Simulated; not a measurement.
# LiGaO2 (Pna2_1): converging the G0W0 gap, part 2 of 2

Wanted: a G0W0 gap for LiGaO2 (Pna2_1) that is converged in bands and cutoff, or an estimate of the limit.

G0W0 on LDA, plane waves, PAW; PAW set soft_1. Known limits of the many-body steps: not at the basis limit; no spin-orbit coupling; coarse k mesh.

So far. Step 4 (942 empty bands, screening to 180 eV): Against the run with 4×2×4 mesh, 438 empty bands, screening to 108 eV, PAW set soft_1 files, the gap moves by +0.11 eV.

## (5) Changing the k mesh: 2×2×2 mesh, 438 empty bands, screening to 108 eV, PAW set soft_1 files

A second mesh at equal bands and cutoff isolates the sampling error. Bands and cutoff differ from the step before, so it is read against an earlier run that matches them.

input.yaml

```yaml
crystal:
  lattice:
    - [5.395, 0.0, 0.0]
    - [0.0, 6.367, 0.0]
    - [0.0, 0.0, 5.005]
  atoms:
    - { symbol: Li, position: [0.418, 0.128, 0.51] }
    - { symbol: Li, position: [0.582, 0.872, 0.01] }
    - { symbol: Li, position: [0.082, 0.628, 0.01] }
    - { symbol: Li, position: [0.918, 0.372, 0.51] }
    - { symbol: Ga, position: [0.08226, 0.12627, 0.0] }
    - { symbol: Ga, position: [0.91774, 0.87373, 0.5] }
    - { symbol: Ga, position: [0.41774, 0.62627, 0.5] }
    - { symbol: Ga, position: [0.58226, 0.37373, 0.0] }
    - { symbol: O, position: [0.0682, 0.1117, 0.3695] }
    - { symbol: O, position: [0.9318, 0.8883, 0.8695] }
    - { symbol: O, position: [0.4318, 0.6117, 0.8695] }
    - { symbol: O, position: [0.5682, 0.3883, 0.3695] }
    - { symbol: O, position: [0.4069, 0.1376, 0.8937] }
    - { symbol: O, position: [0.5931, 0.8624, 0.3937] }
    - { symbol: O, position: [0.0931, 0.6376, 0.3937] }
    - { symbol: O, position: [0.9069, 0.3624, 0.8937] }
kpoints:
  mp_grid: { grid: [2, 2, 2] }
hamiltonian:
  xc: lda
  pseudopotentials: { kind: paw, paw: { folder: soft_1 }, xc_functional: pbe }
scf:
  occupations: { method: fixed }
gw:
  n_empty_bands: 438
  ecut_chi: 108
  qp_bands: [v4, c4]
  qp_kpoints: band_edges
  screening: { model: contour_deformation }
```

Command:

```bash
> dft run input.yaml --threads 3 --pin off --max-ram 92160MiB --backend cuda --events-out ev --progress --plain --runs-dir out --devices 1 --max-vram 13GiB
```

Numbers of over 12 decimals in the logs are rounded to 6 here.

The program printed:

```text
GPUs: using 1 of 1 available (devices: 1).
[...]
GPU FFT provider: cuFFT
GPU libraries: cuBLAS 13.8.2, cuFFT 12.4.0, cuSOLVER 12.3.4
Crystal: 16 atoms, lattice volume = 171.922 Å³
Basis set: ecut = 420 eV, 3371 PW (Γ)
Bands: 72, of which v1, the nominal top of the filled ones, is band 56 counted from 1 (55 counted from 0)
Symmetry: 4 space group operations
[...]
k-points: 8
[...]
0    60     12.4041    -7.6917    -4.1537   -13.1998  0.8185    13.7849    13.7585  root
[...]
7    57     11.0337   -10.4915    -4.1702   -16.2692  0.8066    12.6823    12.6411  root
     7    58     11.0337   -10.4915    -4.1702   -16.2692  0.8066    12.6823    12.6411  root
     7    59     11.1380   -10.4974    -4.1670   -16.2836  0.8059    12.7998    12.7572  root
     7    60     11.1380   -10.4974    -4.1670   -16.2836  0.8059    12.7998    12.7572  root
[key lines of the parts left out:]
SCF converged after 10 iterations
Free energy (F): -20090.007447 eV
Fermi energy:    4.346722 eV
```

Elapsed: 15 s, on 1 × NVIDIA H100 80GB HBM3 (shared by 6 runs) with 3 threads of AMD EPYC 7R13 (Zen 3), shared host; peak memory 1.6 GiB; 13 s of CPU time.

Numbers from this step:

```yaml
bands_summed: 494
rpa_eps_infinity_on_this_mesh_eigenvalues: 3.266, 3.375, 3.446
plane_waves_in_the_screening_matrix: 443
g0w0_gap_on_the_mesh: 5.502 eV
k_of_the_valence_top: 0, 0, 0
k_of_the_conduction_bottom: 0, 0, 0
starting_gap_on_the_mesh: 3.363 eV
least_direct_g0w0_gap_on_the_computed_points: 5.502 eV
```

Against the run with 4×2×4 mesh, 438 empty bands, screening to 108 eV, PAW set soft_1 files, the gap moves by +0.003 eV.

## (6) Changing the frequency model: 4×2×4 mesh, 942 empty bands, screening to 180 eV, plasmon pole, PAW set soft_1 files

A plasmon pole stands in for the full frequency dependence of the screening; this run shows what that costs in accuracy. Bands and cutoff differ from the step before, so it is read against an earlier run that matches them.

Edit input.yaml of step 5 so:

```diff
@@ -23,3 +23,3 @@
 kpoints:
-  mp_grid: { grid: [2, 2, 2] }
+  mp_grid: { grid: [4, 2, 4] }
 hamiltonian:
@@ -30,6 +30,6 @@
 gw:
-  n_empty_bands: 438
-  ecut_chi: 108
+  n_empty_bands: 942
+  ecut_chi: 180.0
   qp_bands: [v4, c4]
   qp_kpoints: band_edges
-  screening: { model: contour_deformation }
+  screening: { model: godby_needs }
```

The program printed:

```text
GPUs: using 1 of 1 available (devices: 1).
[...]
GPU FFT provider: cuFFT
GPU libraries: cuBLAS 13.8.2, cuFFT 12.4.0, cuSOLVER 12.3.4
Crystal: 16 atoms, lattice volume = 171.922 Å³
Basis set: ecut = 420 eV, 3371 PW (Γ)
Bands: 72, of which v1, the nominal top of the filled ones, is band 56 counted from 1 (55 counted from 0)
Symmetry: 4 space group operations
[...]
k-points: 18 of 32 (time reversal used)
[...]
0    60     12.4035    -7.6970    -4.1480   -13.2002  0.8448    13.7675    13.7586  root
[...]
17    57     11.0326   -10.5212    -4.1667   -16.2695  0.8300    12.6256    12.6143  root
    17    58     11.0326   -10.5212    -4.1667   -16.2695  0.8300    12.6256    12.6143  root
    17    59     11.1370   -10.5252    -4.1646   -16.2842  0.8292    12.7429    12.7315  root
    17    60     11.1370   -10.5252    -4.1646   -16.2842  0.8292    12.7429    12.7315  root
[key lines of the parts left out:]
SCF converged after 10 iterations
Free energy (F): -20090.020043 eV
Fermi energy:    4.344365 eV
```

The job ended after 3.5 min (1 × NVIDIA H100 80GB HBM3 (shared by 6 runs) with 3 threads; peak memory 6.9 GiB; 7.2 min of CPU time).

Numbers from this step:

- bands summed: 998
- plasmon-pole fit frequency: 29.97 eV
- RPA ε∞ on this mesh (eigenvalues): 3.190, 3.239, 3.266
- plane waves in the screening matrix: 929
- G0W0 gap on the mesh: 5.610 eV
- k of the valence top: 0, 0, 0
- k of the conduction bottom: 0, 0, 0
- starting gap on the mesh: 3.364 eV
- least direct G0W0 gap on the computed points: 5.610 eV

Against the run with 4×2×4 mesh, 942 empty bands, screening to 180 eV, PAW set soft_1 files, the gap moves by −0.003 eV.

## (7) Changing the files and raising the bands: 4×2×4 mesh, 1397 empty bands, screening to 234 eV, hard PAW files

Other atomic data (hard PAW) test the pseudisation: the cutoff goes from 420 to 1020 eV and the valence electrons from 112 to 144, which opens shells that were frozen. Bands and screening cutoff change too, so the step is no clean test of the files.

This step: G0W0 on LDA, plane waves, PAW.

Edit input.yaml of step 6 so:

```diff
@@ -26,3 +26,3 @@
   xc: lda
-  pseudopotentials: { kind: paw, paw: { folder: soft_1 }, xc_functional: pbe }
+  pseudopotentials: { kind: paw, source: dft }
 scf:
@@ -30,6 +30,6 @@
 gw:
-  n_empty_bands: 942
-  ecut_chi: 180.0
+  n_empty_bands: 1397
+  ecut_chi: 234.0
   qp_bands: [v4, c4]
   qp_kpoints: band_edges
-  screening: { model: godby_needs }
+  screening: { model: contour_deformation }
```

The program printed:

```text
GPUs: using 1 of 1 available (devices: 1).
[...]
GPU FFT provider: cuFFT
GPU libraries: cuBLAS 13.8.2, cuFFT 12.4.0, cuSOLVER 12.3.4
Crystal: 16 atoms, lattice volume = 171.922 Å³
Basis set: ecut = 1020 eV, 12695 PW (Γ)
Bands: 88, of which v1, the nominal top of the filled ones, is band 72 counted from 1 (71 counted from 0)
Symmetry: 4 space group operations
[...]
k-points: 18 of 32 (time reversal used)
[...]
0    76     13.1300    -7.6945    -4.2984   -13.2031  0.8230    14.3579    14.3402  root
[...]
17    73     11.7629   -10.5273    -4.4025   -16.2838  0.8087    13.1391    13.1169  root
    17    74     11.7629   -10.5273    -4.4025   -16.2838  0.8087    13.1391    13.1169  root
    17    75     11.8678   -10.5291    -4.4067   -16.2960  0.8075    13.2507    13.2280  root
    17    76     11.8678   -10.5291    -4.4067   -16.2960  0.8075    13.2507    13.2280  root
[key lines of the parts left out:]
SCF converged after 10 iterations
Free energy (F): -38613.965964 eV
Fermi energy:    5.076181 eV
```

It took 7.9 min on 1 × NVIDIA H100 80GB HBM3 (shared by 6 runs) with 3 threads; peak memory 13 GiB.

Numbers from this step:

| Item | Value |
| --- | --- |
| bands summed | 1469 |
| RPA ε∞ on this mesh (eigenvalues) | 3.188, 3.238, 3.264 |
| plane waves in the screening matrix | 1375 |
| G0W0 gap on the mesh | 5.701 eV |
| k of the valence top | 0, 0, 0 |
| k of the conduction bottom | 0, 0, 0 |
| starting gap on the mesh | 3.364 eV |
| least direct G0W0 gap on the computed points | 5.701 eV |

Against the run with 4×2×4 mesh, 942 empty bands, screening to 180 eV, PAW set soft_1 files, the gap moves by +0.09 eV.

## (8) The runs together

Times are wall times on 1 × NVIDIA H100 80GB HBM3 (shared by 6 runs) with 3 threads of AMD EPYC 7R13 (Zen 3), shared host, good to a factor of about two.

```csv
mesh,files,frequency,bands summed,cutoff (eV),start (eV),G0W0 (eV),time,host memory (GiB)
4×2×4,PAW set soft_1,contour deformation,210,54,3.364,5.440,31 s,1.4
4×2×4,PAW set soft_1,contour deformation,494,108,3.364,5.499,40 s,2.3
4×2×4,PAW set soft_1,contour deformation,998,180,3.364,5.613,2.7 min,4.9
2×2×2,PAW set soft_1,contour deformation,494,108,3.363,5.502,15 s,1.6
4×2×4,PAW set soft_1,plasmon pole,998,180,3.364,5.610,3.5 min,6.9
4×2×4,hard PAW,contour deformation,1469,234,3.364,5.701,7.9 min,13
```

The parts of the quasiparticle energy at the two band edges (eV; QP = start + Σx + Σc − Vxc):

```csv
run,edge,start,Σx,Σc,Vxc,Z,QP
210 bands,valence top,4.34,-27.58,4.68,-22.22,0.78,3.66
210 bands,conduction bottom,7.71,-10.37,-3.21,-14.98,0.83,9.10
494 bands,valence top,4.34,-27.58,4.47,-22.22,0.77,3.45
494 bands,conduction bottom,7.71,-10.37,-3.36,-14.98,0.83,8.95
998 bands,valence top,4.34,-27.58,4.25,-22.22,0.77,3.23
998 bands,conduction bottom,7.71,-10.37,-3.47,-14.98,0.83,8.84
```

## (9) Outcome

| Item | Value |
| --- | --- |
| 210 bands, 54 eV | 5.440 eV |
| 494 bands, 108 eV | 5.499 eV |
| 998 bands, 180 eV | 5.613 eV |
| estimated limit in bands and cutoff | 5.72 eV |
| mesh and start | 4×2×4, LDA |

A line in one over the bands through the two highest rungs gives 5.72 eV, +0.11 eV from the top rung; the pair below gives 5.54 eV, so the estimate is still climbing. The rungs stand 0.28 eV (210 bands), 0.23 eV (494 bands) and 0.11 eV (998 bands) from it. From 210 to 998 bands the gap moves by +0.17 eV while the time grows 5.1-fold. Σc changes by −0.43 eV at the valence top and −0.26 eV at the conduction bottom, so the levels themselves move more than the gap between them. On the 2×2×2 mesh in place of 4×2×4 the gap differs by +0.003 eV, of which −0.002 eV is already in the start. The plasmon-pole model gives −0.003 eV against contour deformation, 0 % of the correction, and saved no time in this program. With hard PAW files and 1469 bands the gap is 5.70 eV; the line for the PAW set soft_1 files gives 5.65 eV at that count, a difference of +0.05 eV that holds the line's own error too. The 4×2×4 mesh is coarse for this cell (its supercell is 13 Å along the shortest edge). The RPA ε∞ on it, from the LDA start, is 3.19, 3.24 and 3.27; such meshes misread the long-range screening, most where the gap is narrow. The many-body steps are scalar-relativistic: spin-orbit coupling is not in them.

[Paths, hosts, dates, memory and timing lines, banners, echoed tables and standing remarks are left out of the program output.]

[Logs are printed without paths, hosts, clocks, repeated set-up lines and the standing remarks that a program may print on its own settings, such as how far it seeks lower states.]

[Runs of the session that timed out or met a known fault of the program may be left out.]

[Cells called generated may have been cut or substituted from an entry of the Crystallography Open Database or the Materials Project.]

[Hosts, paths, dates, database ids (printed as entryN), source tags and the programs' standing remarks are cut or masked in the printed files.]
